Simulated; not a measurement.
# C_i (6-fold void) (0) in a 54-atom cell of C (Fd-3m), part 2 of 2

One charge state (0) of a self-interstitial in C (Fd-3m), run in a cell of 54 host atoms with 1 C put in.

Plane-wave PAW DFT, PBEsol; relaxation and single points of a defect supercell.

So far. Step 2 (Relaxation, PBEsol): Among the bonds that opened: C40–C39 1.54 to 2.17 Å; C40–C45 1.54 to 2.17 Å.

## Step 3: Single point

Level of this step: plane-wave PAW DFT, PBEsol; single point of a neutral defect supercell on the structure relaxed with PBEsol; PAW set soft_1.

This run also reports how far each state near the gap is spread.

File q0.point/input.yaml:

```yaml
crystal:
  checkpoint: "../q0.relax.run"
  host: checkpoint
basis:
  ecutwfc: 420
  xc_grid: 2
hamiltonian:
  xc: pbesol
  pseudopotentials: { kind: paw, paw: { folder: soft_1 }, xc_functional: pbe }
kpoints:
  mp_grid: { grid: [2, 2, 2], shift: [0.5, 0.5, 0.5] }
scf:
  occupations: { method: fixed }
  max_iter: 60
output:
  forces: true
  eigenvalues: true
  charged_corrections:
    epsilon: 5.87
    static_epsilon: 5.87
    defect_position: [0.708333, 0.208333, 0.208333]
  eigenstates: { localisation: true }
  populations: true
  band_densities: [{ bands: [v1, v1] }, { bands: [c1, c1] }]
  write_density: true
  write_potential: true
  volumetric_format: npy
  elf: true
checkpoint:
  read: "../q0.relax.run"
  write: "../q0.point.run"
  compress: false
  write_wavefunctions: false
  write_every: 100000
```

Started as:

```bash
$ dft run input.yaml --threads 4 --pin off --max-ram 15073MiB --backend cpu --events-out ev --progress --plain --runs-dir out
```

Numbers of over 12 decimals in the logs are rounded to 6 here.

Log:

```text
[...]
crystal.checkpoint: the structure is that of <dir>, a `relax` run, at its step 15: its result, under pbesol at a charge of 0 e; 55 atoms read, 0 with a starting moment; crystal.structure_sha256 for this input is
[...]
Crystal: 55 atoms, lattice volume = 302.948 Å³
Basis set: ecut = 420 eV, 5961 PW (Γ), exchange–correlation on 108×108×108 points (8 copies of the dense FFT grid, shifted against one another)
Bands: 165, of which v1, the nominal top of the filled ones, is band 110 counted from 1 (109 counted from 0)
Symmetry: 1 space group operations
[...]
k-points: 4 of 8 (time reversal used)
[...]
SCF iter   1: F=—  HF=-13554.340408 eV  |F-HF|=—  |Δ(HF+E_count)|=         —  Δρ=2.01e-6  dr2=6.16e-9  ethr=8.86e-12  ⟨swp⟩=3.0  Hψ=1548  notcnv=0
[...]
SCF iter   2: F=-13554.340408 eV  HF=-13554.340408 eV  |F-HF|=2.11e-10  |Δ(HF+E_count)|=  5.44e-10  Δρ=1.06e-6  dr2=1.67e-9  ethr=2.80e-12  ⟨swp⟩=7.0  Hψ=2714  notcnv=0
SCF 1 converged in 2 iterations: F = -13554.340408 eV  dr2 = 1.67e-9
[...]
SCF converged after 2 iterations
Free energy (F): -13554.340408 eV
[...]
Internal energy: -13554.340408 eV  (E = F + TS)
E sigma→0 (E₀):  -13554.340408 eV
Fermi energy:    16.040527 eV
[...]
--- Forces (eV/Å), atoms counted from 1 ---
  atom   1  C      0.00109084    -0.00126503     0.00046082
  atom   2  C      0.00062496     0.00144408     0.00065765
  [... 4 atoms left out ...]
  atom   7  C     -0.00147130     0.00071802     0.00057736
  [... 30 atoms left out ...]
  atom  38  C      0.00050211     0.00082771    -0.00237509
  atom  39  C     -0.00360928     0.00058111     0.00427509
  atom  40  C     -0.01035098     0.00187562     0.00388172
  [... 2 atoms left out ...]
  atom  43  C     -0.00172055    -0.00071598    -0.00065005
  atom  44  C     -0.00151324    -0.00037038     0.00295936
  atom  45  C      0.00188166     0.00179243     0.00150024
  [... 9 atoms left out ...]
  atom  55  C      0.00866643    -0.00170616    -0.00422402
  max |Σ_I F_I| component: 7.02e-5 eV/Å
--- Band table (eV) ---
[...]
[... further k-points left out ...]
--- Löwdin populations: 55 sites ---
  site symbol       q [e]
     0      C      3.9896
     1      C      3.9969
  [... 4 atoms left out ...]
     6      C      3.9885
  [... 30 atoms left out ...]
    37      C      3.9737
    38      C      3.9687
    39      C      4.0181
  [... 2 atoms left out ...]
    42      C      3.9956
    43      C      3.9675
    44      C      3.9671
  [... 9 atoms left out ...]
    54      C      4.0161
  spilling = 0.003600 (of n_electrons = 220.000000)
--- Band densities, each state counted as filled ---
  window                                       electrons  max residual (eV)  cut levels
  bands: [v1, v1]                               2.000000             3.5e-9           0
  bands: [c1, c1]                               2.000000             2.2e-4           0
```

Wall time 6.2 s (4 threads of Intel Xeon Platinum 8375C at 2.90GHz (Ice Lake), shared host); peak memory 1.2 GiB; 22 s of CPU time.

States next to the filling edge at the first k-point, on the run's own zero (eigenstates.tsv). The participation number counts the atoms that a state is spread over, of 55; bands count from 0.

| spin | band | energy (eV) | occupation | participation | largest share on | share |
| --- | --- | --- | --- | --- | --- | --- |
| both | 104 | 11.938 | 2.00 | 46.6 | C45 | 0.05 |
| both | 105 | 12.105 | 2.00 | 38.5 | C40 | 0.07 |
| both | 106 | 12.441 | 2.00 | 52.1 | C40 | 0.03 |
| both | 107 | 13.190 | 2.00 | 52.7 | C34 | 0.02 |
| both | 108 | 13.426 | 2.00 | 54.2 | C42 | 0.02 |
| both | 109 | 15.523 | 2.00 | 6.7 | C55 | 0.27 |
| both | 110 | 16.004 | 0.00 | 7.3 | C40 | 0.26 |
| both | 111 | 18.006 | 0.00 | 53.6 | C39 | 0.03 |
| both | 112 | 18.185 | 0.00 | 53.0 | C3 | 0.03 |
| both | 113 | 18.431 | 0.00 | 50.0 | C37 | 0.03 |
| both | 114 | 18.517 | 0.00 | 49.2 | C25 | 0.04 |

Löwdin populations of the atoms near the centre, and their excess over far atoms of the same element, which can also hold differences between inequivalent host sites (the log counts sites from 0):

| atom | distance from the centre (Å) | electrons | excess |
| --- | --- | --- | --- |
| C55 | 0.91 | 4.016 | 0.031 |
| C39 | 1.44 | 3.969 | -0.016 |
| C45 | 1.50 | 3.967 | -0.018 |
| C44 | 1.53 | 3.967 | -0.018 |
| C38 | 1.55 | 3.974 | -0.011 |
| C43 | 1.56 | 3.996 | 0.011 |
| C40 | 2.04 | 4.018 | 0.033 |
| C7 | 2.28 | 3.989 | 0.004 |

Smooth density of the highest filled band in the bc plane at fractional x = 0.708, through the centre, with atoms of C within 0.45 Å of it.

Ten steps, logarithmic in the rise over the least value, from '0' (0.00 Å⁻³) to '9' (0.42 Å⁻³), each cell a mean:
```
443210121001232100013
443210000000122210012
333210000000011111112
443210000000000122123
564210000000000144324
565300000000000034434
433211000000000012344
653101110000000000135
565420111000000001244
546531000000000001356
754542000000000000146
675421001000000012114
346521222100111012222
558863443210111101234
578985553210011100013
446885344310000000023
543554224321000000024
564222114431000000013
355310003431000000012
333211111110110000013
443201221011221000013
```
Columns run along b (7.5 Å), rows up along c (7.5 Å). Atoms in or near the plane, at fractional coordinates: C at (0.00, 0.00), C at (0.09, 0.07), C at (0.01, 0.30), C at (0.99, 0.69), C at (0.08, 0.76), C at (0.34, 0.99), C at (0.43, 0.07), C at (0.36, 0.32), C at (0.42, 0.41), C at (0.34, 0.66), C at (0.42, 0.74), C at (0.67, 0.00), C at (0.75, 0.08), C at (0.67, 0.33) and more.

Smooth density of the lowest empty band in the bc plane at fractional x = 0.708, through the centre, with atoms of C within 0.45 Å of it.

Ten steps, logarithmic in the rise over the least value, from '_' (0.00 Å⁻³) to '@' (0.38 Å⁻³), each cell a mean:
```
::......____....____..----====--..____..::
::::..________________..::--====::____..::
......__________________..--==--::::......
::....____________________::------==--::..
--==--..____________________..::++**++==::
--++==::______________________..==**++++--
++==--::____________________....::------==
**==::____....____________..::::..__..==**
**====--::....______________..::____--++**
**--++++==::__________________..____--++**
++==**##++::________________________..--++
==++****++::__..::..____________..____..::
::==##**::::::::::::____......__..::::::::
==--##@@##**++--::..____..::..____..::--==
++==##@@@@%%**==::..____........____..--==
++====##%%##++--==--..________________::--
====::--++++--::++++--..______________..::
--==--..::::..--****==..________..______..
..----::______::++++==::....__......______
................::------==--..__..______..
::::::..__..::::....--======::..________..
```
Columns run along b (7.5 Å), rows up along c (7.5 Å). Atoms in or near the plane, at fractional coordinates: C at (0.00, 0.00), C at (0.09, 0.07), C at (0.01, 0.30), C at (0.99, 0.69), C at (0.08, 0.76), C at (0.34, 0.99), C at (0.43, 0.07), C at (0.36, 0.32), C at (0.42, 0.41), C at (0.34, 0.66), C at (0.42, 0.74), C at (0.67, 0.00), C at (0.75, 0.08), C at (0.67, 0.33) and more.

ELF in the bc plane at fractional x = 0.708, through the centre, with atoms of C within 0.45 Å of it. It is the smooth field of the valence electrons, not physical close to the nuclei.

Ten even steps from '0' (0.07) to '9' (0.93), each cell a mean:
```
267568426756742664574
885214677621368851036
897300599720159972014
766521378752147765435
852675574266567427877
895798698359869957974
277698369869945986771
565347436756742674355
885103777521367762026
665201699720048983014
676300477752136876203
588622573267567525632
564455697369869835985
773058679769835976996
488458647755742675684
567766667621368852146
996322389830059972016
787410267752147765214
743553574256567426755
972598798259869836986
697699469869835987983
```
Columns run along b (7.5 Å), rows up along c (7.5 Å). Atoms in or near the plane, at fractional coordinates: C at (0.00, 0.00), C at (0.09, 0.07), C at (0.01, 0.30), C at (0.99, 0.69), C at (0.08, 0.76), C at (0.34, 0.99), C at (0.43, 0.07), C at (0.36, 0.32), C at (0.42, 0.41), C at (0.34, 0.66), C at (0.42, 0.74), C at (0.67, 0.00), C at (0.75, 0.08), C at (0.67, 0.33) and more.

## Step 4: A series in cutoff

File q0.s0/input.yaml:

```yaml
crystal:
  checkpoint: "../q0.relax.run"
  host: checkpoint
basis:
  ecutwfc: 250
  xc_grid: 2
hamiltonian:
  xc: pbesol
  pseudopotentials: { kind: paw, paw: { folder: soft_1 }, xc_functional: pbe }
kpoints:
  mp_grid: { grid: [2, 2, 2], shift: [0.5, 0.5, 0.5] }
scf:
  occupations: { method: fixed }
  max_iter: 60
output:
  forces: true
  eigenvalues: true
  charged_corrections:
    epsilon: 5.87
    static_epsilon: 5.87
    defect_position: [0.708333, 0.208333, 0.208333]
checkpoint:
  write: "../q0.s0.run"
  compress: false
  write_wavefunctions: false
  write_every: 100000
```

Single points on the same structure, on Intel Xeon Platinum 8375C at 2.90GHz (Ice Lake), shared host:

| setting | threads | energy less the last (eV) | largest force (eV/Å) | SCF cycles | time | peak memory (GiB) |
| --- | --- | --- | --- | --- | --- | --- |
| 250 | 4 | 21.4987 | 0.275 | 9 | 3.6 s | 0.78 |
| 300 | 4 | 4.8761 | 0.149 | 9 | 4.3 s | 0.89 |
| 460 | 4 | 0.0442 | 0.010 | 9 | 7.2 s | 1.3 |
| 600 | 4 | 0.0161 | 0.010 | 9 | 16 s | 1.8 |
| 700 | 4 | 0.0029 | 0.010 | 9 | 14 s | 2.2 |
| 800 | 4 | 0.0000 | 0.010 | 10 | 15 s | 2.6 |

From the caveats of place-levels on the PBEsol run of this state at a 2×2×2 shifted mesh, each cut to its opening words:

- charge 0: filled levels lie above empty ones at the fixed electron count

## Step 5: Summary of results

| Item | Value |
| --- | --- |
| charge | 0 |
| total moment | none, the run has no spin polarisation |
| energy over the lowest state of this charge, uncorrected | 0.19 eV |
| energy gained in the first finished relaxation of this state as set up | 11.05 eV, from the start as set up |
| largest displacement from the places given at the start | 0.91 Å |
| neighbours of C55 | C 1.28, C 1.39, C 1.39, C 2.15, C 2.16, C 2.17, C 2.17, C 2.20, C 2.20 Å |
| states at the filling edge | highest filled above lowest empty |

At charge 0 the cell relaxes by 11.05 eV from its start (a figure that depends in part on that start) in its first finished relaxation; after the last one (PBEsol) atoms stand up to 0.91 Å from the places given at the start. place-levels (PBEsol) holds charge 0 at 2 μB (lowest) and 0 μB (0.19 eV over the lowest), and puts (+1/0) at 1.16 eV and (0/−1) at 3.40 eV above the valence top, with a gap of 4.03 eV. Another run of this charge, with another spin or start, lies 0.19 eV lower under PBEsol at a 2×2×2 shifted mesh, a margin that sampling or further relaxation can turn. The energy fell by 11.047 eV from the randomly displaced start; against the sites as typed, C55 ends farthest off, by 0.91 Å, once the mean shift is taken out. C55 ends 0.91 Å from where it was put, so the defect's name tells the start alone. Under PBEsol at a 2×2×2 shifted mesh, the highest filled level lies above the lowest empty one, over k-points or spin channels, which fixed occupations don't describe. What this leaves open: the images are only 7.5 Å apart; PBEsol makes the gap too small and tends to spread out bound carriers.

[Logs are printed without paths, hosts, clocks, repeated set-up lines and the standing remarks that a program may print on its own settings, such as how far it seeks lower states.]

[Hosts, paths, dates, database ids (printed as entryN), source tags and the programs' standing remarks are cut or masked in the printed files.]

[A defect's name tells the site on which it was built; relaxed atoms can leave that site.]

[For some hosts the program warned that the k-mesh of the response run may be too coarse for force constants and the static dielectric constant; such warnings are not shown here.]
